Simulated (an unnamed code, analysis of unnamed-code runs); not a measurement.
# Charge state −1 of N_C-V_Si in SiC (F-43m)

Wanted: the geometry of N_C-V_Si at charge −1 in SiC (F-43m), and the states that it brings. We take a cell of 216 host atoms with 1 site emptied and 1 N put on a site of the host.

Calculated with the unnamed code; plane-wave PAW DFT, r2SCAN; relaxation and single points of a defect supercell at fixed charge in a uniform background.

## (1) Set-up

The cell holds 215 atoms: 107 Si, 107 C and 1 N. Cell: a = 13.070 Å, b = 13.070 Å, c = 13.070 Å, α = 90.0°, β = 90.0°, γ = 90.0°. It derives from SiC (space group F-43m). Nearest the centre at fractional (0.542, 0.542, 0.625): N112 at 0.94 Å, Si208 at 2.37 Å, Si130 at 2.37 Å, Si177 at 2.37 Å, C109 at 2.37 Å, C117 at 2.37 Å, C118 at 2.37 Å, C142 at 3.22 Å. The cell carries charge −1.

The host's dielectric constants go in as inputs: 7.06 for the electrons alone, 10.44 with the ions, computed on the host (DFPT, PBEsol, on the r2SCAN cell), and a cell off the functional's own equilibrium shifts the ionic part.

The cell's shortest repeat is 13.1 Å.

The run is spin-polarised, with the moment locked to 2 μB.

## (2) Relaxation, r2SCAN

Random displacements of about 0.05 Å break the site symmetry at the start, so that the relaxation can reach a distorted minimum if there is one. Forces are taken at the zone centre alone. The cell holds 1 electron more than the neutral one, with a uniform background that keeps it neutral on the whole. The moment is locked at 2 μB to get this spin state; other moments, where tried, are runs of their own.

qm1_M2.relax_smeared/input.yaml reads:

```yaml
crystal:
  lattice:
    - [4.35656149, 0.0, 0.0]
    - [0.0, 0.0, -4.35656149]
    - [0.0, 4.35656149, 0.0]
  atoms:
    - { symbol: Si, position: [0.0, 0.0, 0.0] }
    - { symbol: Si, position: [0.0, 0.5, 0.5] }
    - { symbol: Si, position: [0.5, 0.0, 0.5] }
    - { symbol: Si, position: [0.5, 0.5, 0.0] }
    - { symbol: C, position: [0.25, 0.25, 0.75] }
    - { symbol: C, position: [0.25, 0.75, 0.25] }
    - { symbol: C, position: [0.75, 0.25, 0.25] }
    - { symbol: C, position: [0.75, 0.75, 0.75] }
  supercell: [3, 3, 3]
  defects: [{ vacancy: 115 }, { substitution: { at: 111, symbol: "N" } }]
total_charge: -1
basis:
  ecutwfc: 500
  xc_grid: 2
hamiltonian:
  xc: r2scan
kpoints:
  mp_grid: { grid: [1, 1, 1] }
magnetization:
  spin_polarized: true
  initial_magnetization: 2
  spin_locking: { lock_magnetization: hard }
scf:
  occupations: { method: fermi_dirac, width: 0.01 }
  max_iter: 60
output:
  forces: true
  charged_corrections:
    epsilon: 7.06
    static_epsilon: 10.44
    defect_position: [0.541667, 0.541667, 0.625]
relax:
  f_tol: 0.01
  max_steps: 80
  random_displacement: { amplitude: 0.05, seed: 8813 }
checkpoint:
  write: "../qm1_M2.relax_smeared.run"
  compress: false
  write_wavefunctions: true
  write_every: 100000
```

Launch:

```
dft run input.yaml --threads 12 --pin off --max-ram 56524MiB --backend cuda --events-out ev --progress --plain --runs-dir out
```

Numbers of over 12 decimals in the logs are rounded to 6 here.

The program printed:

```text
[... repeated set-up lines and file paths are left out, and long positions are rounded to six places ...]
Warning: This run holds its total moment fixed (magnetization.spin_locking.lock_magnetization: hard) and mixes its density by anderson or broyden (scf.mixing.algorithm, typed or taken by auto). [...]
Engine: dft, aarch64-unknown-linux-gnu
Pseudopotentials: kind: paw
Pseudopotential: Si, paw, valence charge 4, recommended cutoff 500 eV (meta_gga), Si.paw
Pseudopotential: C, paw, valence charge 4, recommended cutoff 500 eV (meta_gga), C.paw
Pseudopotential: N, paw, valence charge 5, recommended cutoff 500 eV (meta_gga), N.paw
Functional definition: r2SCAN
  parameter k0 = 0.174
  parameter k1 = 0.065
  parameter a1 = 4.9479
  exchange = r2scan_x(k0 = k0, k1 = k1, a1 = a1)
  correlation = r2scan_c
[...]
Crystal: 215 atoms, lattice volume = 2232.520 Å³
Basis set: ecut = 500 eV, 56619 PW (Γ), exchange–correlation on 192×192×192 points (8 copies of the dense FFT grid, shifted against one another)
Bands: 647, of which v1, the nominal top of the filled ones, is band 431 counted from 1 (430 counted from 0)
Symmetry: 1 space group operations
k-points: 1
Non-local potential: Si, projectors of the file, l = 0: 2, l = 1: 2, l = 2: 2
Non-local potential: C, projectors of the file, l = 0: 2, l = 1: 2, l = 2: 1
Non-local potential: N, projectors of the file, l = 0: 2, l = 1: 2, l = 2: 1
PAW form: soft (Blöchl's): semilocal exchange-correlation on the pseudo side does not see the compensation charge
PAW frozen core: Si, regenerated for the run's functional (the file was generated under x = pbe(κ = 0.804, μ = 0.219515), c = pbe(β = 0.066725))
PAW frozen core: C, regenerated for the run's functional (the file was generated under x = pbe(κ = 0.804, μ = 0.219515), c = pbe(β = 0.066725))
PAW frozen core: N, regenerated for the run's functional (the file was generated under x = pbe(κ = 0.804, μ = 0.219515), c = pbe(β = 0.066725))
PAW one-centre angular grid: Si, 302 points (default); XC on 160 Gauss nodes
PAW one-centre angular grid: C, 302 points (default); XC on 239 of its mesh's 2573 points in the sphere
PAW one-centre angular grid: N, 302 points (default); XC on 160 Gauss nodes
Initial density: superposition of atomic densities (chi_scale 0.1, normalization cell, long waves kept (reshape's long-wave potential 0.27 eV rms))
Starting moments: Σ|m| = 2 μB on 215 of 215 sites
Initial wavefunctions: pseudopotential atomic-orbital guess
[...]
Functional: x = r2scan, c = r2scan; τ floored in thin density (d = 2e-4 eV/Å³)
SCF iter   1: F=—  HF=-95877.054711 eV  |F-HF|=—  |Δ(HF+E_count)|=         —  Δρ=7.34e-2 (↑7.29e-2 ↓7.34e-2)  dr2=5.97e2  dr2_τ=1.60e1  dr2_m=6.50e-1  M=2.000 μB ∫|m|=2.044 μB  β_m=1.20  ethr=3.10e-3  ⟨swp⟩=6.0  Hψ=5342  notcnv=0  defer=402
preconditioner: auto → Resta (q_TF=auto, 2.328 Å⁻¹)  ε∞=3.9  [insulator: Δε(μ)=0.136 eV  Ē_g=13.587 eV  σ=0.010 eV  W_gap=1.00  n_scr=460 (ndim 8)  ℏωp=23.1 eV  f_vac=0.000  D(μ)=0.22/eV (n_scr^D=0)  ε∞_Penn≈3.9]
spin=Collinear: Resta preconditioning applied to the charge; magnetization (m = ρ↑ − ρ↓) channel mixes plain (no charge-response kernel on spin).
SCF iter   2: F=—  HF=-95767.741526 eV  |F-HF|=—  |Δ(HF+E_count)|=    1.09e2  Δρ=4.28e-2 (↑4.24e-2 ↓4.28e-2)  dr2=1.94e2  dr2_τ=1.41e0  dr2_m=3.69e-1  M=2.000 μB ∫|m|=2.479 μB  β_m=1.20  ethr=3.10e-3  ⟨swp⟩=3.5  Hψ=2375  notcnv=0  defer=418  κ⁻¹=1.0e0(r=1)
[...]
SCF 1 converged in 14 iterations: F = -95734.721944 eV  dr2 = 7.82e-7
[...]
SCF 2 converged in 9 iterations: F = -95740.499430 eV  dr2 = 2.60e-5
[...]
SCF 3 converged in 9 iterations: F = -95742.301162 eV  dr2 = 1.13e-5
[...]
SCF 4 converged in 8 iterations: F = -95742.309509 eV  dr2 = 4.99e-7
[...]
SCF 5 converged in 9 iterations: F = -95742.310801 eV  dr2 = 3.03e-8
[...]
SCF 6 converged in 2 iterations: F = -95742.310801 eV  dr2 = 1.66e-8
[...]
SCF 7 converged in 2 iterations: F = -95742.310801 eV  dr2 = 9.40e-9
[...]
- { symbol: C, position: [0.916684, 0.083373, 0.416917] }
    - { symbol: C, position: [0.916134, 0.250371, 0.583543] }
    - { symbol: Si, position: [0.666567, -7.729224872956516e-5, 0.666913] }
    - { symbol: Si, position: [0.666341, 0.167005, 0.833565] }
    - { symbol: Si, position: [0.833115, -0.000222, 0.833509] }
    - { symbol: Si, position: [0.833173, 0.166572, 0.666983] }
    - { symbol: C, position: [0.749912, 0.083140, 0.916867] }
    - { symbol: C, position: [0.750304, 0.249489, 0.749855] }
    - { symbol: C, position: [0.916633, 0.082943, 0.750221] }
    - { symbol: C, position: [0.916419, 0.249821, 0.916974] }
    - { symbol: Si, position: [0.666340, 0.333230, -0.000214] }
    - { symbol: Si, position: [0.666567, 0.499885, 0.166872] }
    - { symbol: Si, position: [0.833112, 0.333286, 0.167016] }
    - { symbol: Si, position: [0.833175, 0.499810, 0.000220] }
    - { symbol: C, position: [0.749962, 0.416688, 0.250407] }
    - { symbol: C, position: [0.750060, 0.583304, 0.083696] }
    - { symbol: C, position: [0.916634, 0.416572, 0.083850] }
    - { symbol: C, position: [0.916903, 0.583352, 0.250075] }
    - { symbol: Si, position: [0.666462, 0.334285, 0.334712] }
    - { symbol: Si, position: [0.665592, 0.503601, 0.501399] }
    - { symbol: Si, position: [0.832273, 0.334282, 0.500511] }
    - { symbol: Si, position: [0.833551, 0.500181, 0.333426] }
    - { symbol: C, position: [0.748241, 0.418461, 0.583563] }
    - { symbol: C, position: [0.750915, 0.583437, 0.416066] }
    - { symbol: C, position: [0.916566, 0.416692, 0.417017] }
    - { symbol: C, position: [0.916663, 0.583269, 0.583529] }
    - { symbol: Si, position: [0.664660, 0.334523, 0.667068] }
    - { symbol: Si, position: [0.664660, 0.499738, 0.832260] }
    - { symbol: Si, position: [0.832650, 0.333325, 0.833468] }
    - { symbol: Si, position: [0.832735, 0.500009, 0.666787] }
    - { symbol: C, position: [0.750301, 0.416943, 0.917299] }
    - { symbol: C, position: [0.748249, 0.583242, 0.748339] }
    - { symbol: C, position: [0.916306, 0.416665, 0.750132] }
    - { symbol: C, position: [0.916137, 0.583251, 0.916426] }
    - { symbol: Si, position: [0.666384, 0.666197, 4.847139664548113e-5] }
    - { symbol: Si, position: [0.666714, 0.833233, 0.166786] }
    - { symbol: Si, position: [0.833420, 0.666532, 0.166787] }
    - { symbol: Si, position: [0.833186, 0.832999, -4.333697517548051e-5] }
    - { symbol: C, position: [0.750342, 0.750158, 0.249945] }
    - { symbol: C, position: [0.750056, 0.916502, 0.083420] }
    - { symbol: C, position: [0.916686, 0.749873, 0.083420] }
    - { symbol: C, position: [0.916830, 0.916646, 0.250146] }
    - { symbol: Si, position: [0.667079, 0.666896, 0.333351] }
    - { symbol: Si, position: [0.667080, 0.833442, 0.499902] }
    - { symbol: Si, position: [0.833628, 0.666894, 0.499904] }
    - { symbol: Si, position: [0.833524, 0.833337, 0.333456] }
    - { symbol: C, position: [0.750921, 0.750735, 0.583365] }
    - { symbol: C, position: [0.750341, 0.916847, 0.416636] }
    - { symbol: C, position: [0.917034, 0.750156, 0.416637] }
    - { symbol: C, position: [0.916904, 0.916719, 0.583442] }
    - { symbol: Si, position: [0.665602, 0.665410, 0.663200] }
    - { symbol: Si, position: [0.666471, 0.832091, 0.832519] }
    - { symbol: Si, position: [0.832281, 0.666286, 0.832519] }
    - { symbol: Si, position: [0.833557, 0.833372, 0.666616] }
    - { symbol: C, position: [0.749793, 0.749606, 0.916616] }
    - { symbol: C, position: [0.749963, 0.916385, 0.750108] }
    - { symbol: C, position: [0.916567, 0.749778, 0.750106] }
    - { symbol: C, position: [0.916586, 0.916405, 0.916846] }
```

The job ended after 17 s (1 × NVIDIA GB200 with 12 threads of Arm Neoverse V2, shared host; peak memory 3.8 GiB).

Step by step:

| step | energy less that of the first step (eV) | largest force component (eV/Å) |
| --- | --- | --- |
| 1 | 0.0000 | 2.8373 |
| 2 | -5.7775 | 1.4722 |
| 3 | -7.5792 | 0.1921 |
| 4 | -7.5876 | 0.0538 |
| 5 | -7.5889 | 0.0084 |
| 6 | -7.5889 | 0.0084 |

The atoms that moved most (Å, from the sites as typed, ahead of the random displacement, the mean shift of all atoms taken out):

| atom | dx | dy | dz | length |
| --- | --- | --- | --- | --- |
| N112 | 0.149 | -0.148 | -0.149 | 0.257 |
| C117 | -0.096 | 0.096 | -0.073 | 0.154 |
| C118 | 0.073 | 0.096 | 0.096 | 0.154 |
| C109 | -0.095 | -0.073 | 0.095 | 0.153 |
| Si177 | -0.014 | 0.014 | -0.049 | 0.053 |
| Si130 | 0.049 | 0.014 | 0.014 | 0.053 |
| Si208 | -0.014 | -0.049 | 0.014 | 0.053 |
| C111 | 0.001 | 0.023 | -0.026 | 0.035 |

The largest force component ends at 0.0084 eV/Å, within the tolerance of 0.01 eV/Å. The energy fell by 7.59 eV, counted from the randomly displaced start.

The atoms nearest to the centre after the run:

| atom | distance (Å) |
| --- | --- |
| N112 | 1.197 |
| Si130 | 2.339 |
| Si177 | 2.341 |
| Si208 | 2.343 |
| C109 | 2.523 |
| C117 | 2.525 |
| C118 | 2.527 |
| C110 | 3.185 |
| C132 | 3.187 |
| C111 | 3.187 |
| C142 | 3.190 |
| C180 | 3.190 |
| C189 | 3.191 |
| Si106 | 3.192 |
| Si136 | 3.193 |
| Si107 | 3.193 |

## (3) Single point on the relaxed structure

This run also reports how far each state near the gap is spread, and the spin density at the nuclei.

qm1_M2.point/input.yaml reads:

```yaml
crystal:
  checkpoint: "../qm1_M2.relax_smeared.run"
  host: checkpoint
total_charge: -1
basis:
  ecutwfc: 500
  xc_grid: 2
hamiltonian:
  xc: r2scan
kpoints:
  mp_grid: { grid: [1, 1, 1] }
magnetization:
  spin_polarized: true
  initial_magnetization: 2
  spin_locking: { lock_magnetization: hard }
scf:
  occupations: { method: fermi_dirac, width: 0.01 }
  max_iter: 60
output:
  forces: true
  eigenvalues: true
  charged_corrections:
    epsilon: 7.06
    static_epsilon: 10.44
    defect_position: [0.541667, 0.541667, 0.625]
  eigenstates: { localisation: true }
  populations: true
  efg: {}
  band_densities: [{ bands: [v1, v1] }, { bands: [c1, c1] }]
  write_density: true
  write_potential: true
  volumetric_format: npy
  elf: true
checkpoint:
  read: "../qm1_M2.relax_smeared.run"
  write: "../qm1_M2.point.run"
  compress: false
  write_wavefunctions: false
  write_every: 100000
```

The program printed:

```text
Warning: the atoms were moved onto the symmetric positions of the space group found under crystal.symmetry.tolerance 1.0e-5 (fractional; no operation is sought that the atoms, as they stand in a round [...]
[...]
Warning: checkpoint.read: the run can stay near the saved state's solution: 190 site(s) moved relative to the saved geometry (max |Δs| = 6.454e-6 fractional); the SCF starts from the saved state under [...]
[...]
SCF 1 converged in 3 iterations: F = -95742.310803 eV  dr2 = 3.57e-9
[...]
SCF converged after 3 iterations
[...]
spilling = 0.010395 (of n_electrons = 862.000000)
--- Band densities, each state counted as filled ---
[...]
```

It took 16 s on 1 × NVIDIA GB200 with 12 threads; peak memory 2.4 GiB; 2 min of CPU time.

From eigenstates.tsv, first k-point; energies on the run's zero. The participation number counts the atoms that a state is spread over, of 215; bands count from 0.

| spin | band | energy (eV) | occupation | participation | largest share on | share |
| --- | --- | --- | --- | --- | --- | --- |
| down | 424 | 8.916 | 1.00 | 108.9 | C116 | 0.03 |
| down | 425 | 8.916 | 1.00 | 108.9 | C47 | 0.02 |
| down | 426 | 9.234 | 1.00 | 151.9 | C47 | 0.01 |
| down | 427 | 9.234 | 1.00 | 151.8 | C116 | 0.01 |
| down | 428 | 9.248 | 1.00 | 155.9 | C109 | 0.01 |
| down | 429 | 9.999 | 1.00 | 11.3 | C109 | 0.16 |
| down | 430 | 11.018 | 0.00 | 197.5 | Si9 | 0.01 |
| down | 431 | 11.025 | 0.00 | 197.8 | Si1 | 0.01 |
| down | 432 | 11.026 | 0.00 | 197.8 | Si50 | 0.01 |
| down | 433 | 11.216 | 0.00 | 5.9 | C109 | 0.38 |
| down | 434 | 11.218 | 0.00 | 5.9 | C117 | 0.29 |
| up | 426 | 9.092 | 1.00 | 49.3 | N112 | 0.10 |
| up | 427 | 9.207 | 1.00 | 141.4 | C117 | 0.01 |
| up | 428 | 9.207 | 1.00 | 141.4 | C109 | 0.02 |
| up | 429 | 9.327 | 1.00 | 70.8 | N112 | 0.07 |
| up | 430 | 9.748 | 1.00 | 7.1 | C117 | 0.26 |
| up | 431 | 9.749 | 1.00 | 7.1 | C109 | 0.34 |
| up | 432 | 11.015 | 0.00 | 197.5 | Si9 | 0.01 |
| up | 433 | 11.024 | 0.00 | 196.7 | Si1 | 0.01 |
| up | 434 | 11.024 | 0.00 | 196.7 | Si2 | 0.01 |
| up | 435 | 12.325 | 0.00 | 165.8 | Si4 | 0.01 |
| up | 436 | 12.325 | 0.00 | 165.8 | Si4 | 0.01 |

Under r2SCAN at the zone centre alone, the highest filled state is spin down, spread over 11 of 215 atoms, and the lowest empty one, 1.02 eV above it, is spin up, spread over 198 of 215 atoms.

The largest moments in the atoms' spheres: C117 0.31, C118 0.31, C109 0.31, C140 0.02, C188 0.02, C86 0.02 μB.

Isotropic hyperfine couplings from the contact spin densities (Fermi contact term with core polarisation, no dipolar part), the largest:

| atom | isotope | distance from the centre (Å) | contact spin density (e/Å³) | A (MHz) |
| --- | --- | --- | --- | --- |
| C117 | 13C | 2.52 | 0.904 | 75.3 |
| C118 | 13C | 2.53 | 0.904 | 75.3 |
| C109 | 13C | 2.52 | 0.904 | 75.3 |
| Si114 | 29Si | 3.88 | -0.209 | 13.7 |
| Si115 | 29Si | 3.89 | -0.209 | 13.7 |
| Si113 | 29Si | 3.88 | -0.208 | 13.7 |
| Si136 | 29Si | 3.19 | -0.182 | 12.0 |
| Si138 | 29Si | 3.20 | -0.182 | 12.0 |
| Si184 | 29Si | 3.20 | -0.182 | 12.0 |
| Si185 | 29Si | 3.20 | -0.182 | 12.0 |

From the caveats of place-levels on the r2SCAN run of this state at the zone centre alone, each cut to its opening words:

- charge −1 (2 μB): its only k-point is the zone centre, where a defect's energies can be off by tenths of an eV or more
- charge −1 (2 μB): flagged: stability check not made

## (4) What came out

* charge: −1
* total moment: 2.00 μB, locked in the input
* energy gained in the first finished relaxation of this state as set up: 7.59 eV, from the randomly displaced start
* largest displacement from the ideal sites: 0.26 Å
* atoms nearest to the centre: N 1.20, Si 2.34, Si 2.34, Si 2.34, C 2.52, C 2.52, C 2.53 Å
* highest filled state at the first k-point: spin down, spread over 11 of 215 atoms
* lowest empty state at the first k-point: 1.02 eV above it, spin up, spread over 198 of 215 atoms
* largest contact hyperfine coupling: 75 MHz (13C, C117)

**Reading.** At charge −1 the cell relaxes by 7.59 eV from its start (a figure that depends in part on that start) in its first finished relaxation; after the last one (r2SCAN) atoms stand up to 0.26 Å from the ideal sites; at the first k-point the highest filled state is spread over 11 of 215 atoms and the lowest empty one lies 1.02 eV above it. place-levels (r2SCAN) holds charge −1 at 2 μB. The energy fell by 7.589 eV from the randomly displaced start; against the sites as typed, N112 ends farthest off, by 0.26 Å, once the mean shift is taken out. Against a neutral run at the same places, place-levels reads the difference in charge as narrow (1.67 Å where it is widest against the cell, wide from 2.26 Å); the carrier so read can be that of either run. What this leaves open: r2SCAN makes the gap too small and tends to spread out bound carriers.

[Logs are printed without paths, hosts, clocks, repeated set-up lines and the standing remarks that a program may print on its own settings, such as how far it seeks lower states.]

[Hosts, paths, dates, database ids (printed as entryN), source tags and the programs' standing remarks are cut or masked in the printed files.]

[A defect's name tells the site on which it was built; relaxed atoms can leave that site.]

[For some hosts the program warned that the k-mesh of the response run may be too coarse for force constants and the static dielectric constant; such warnings are not shown here.]
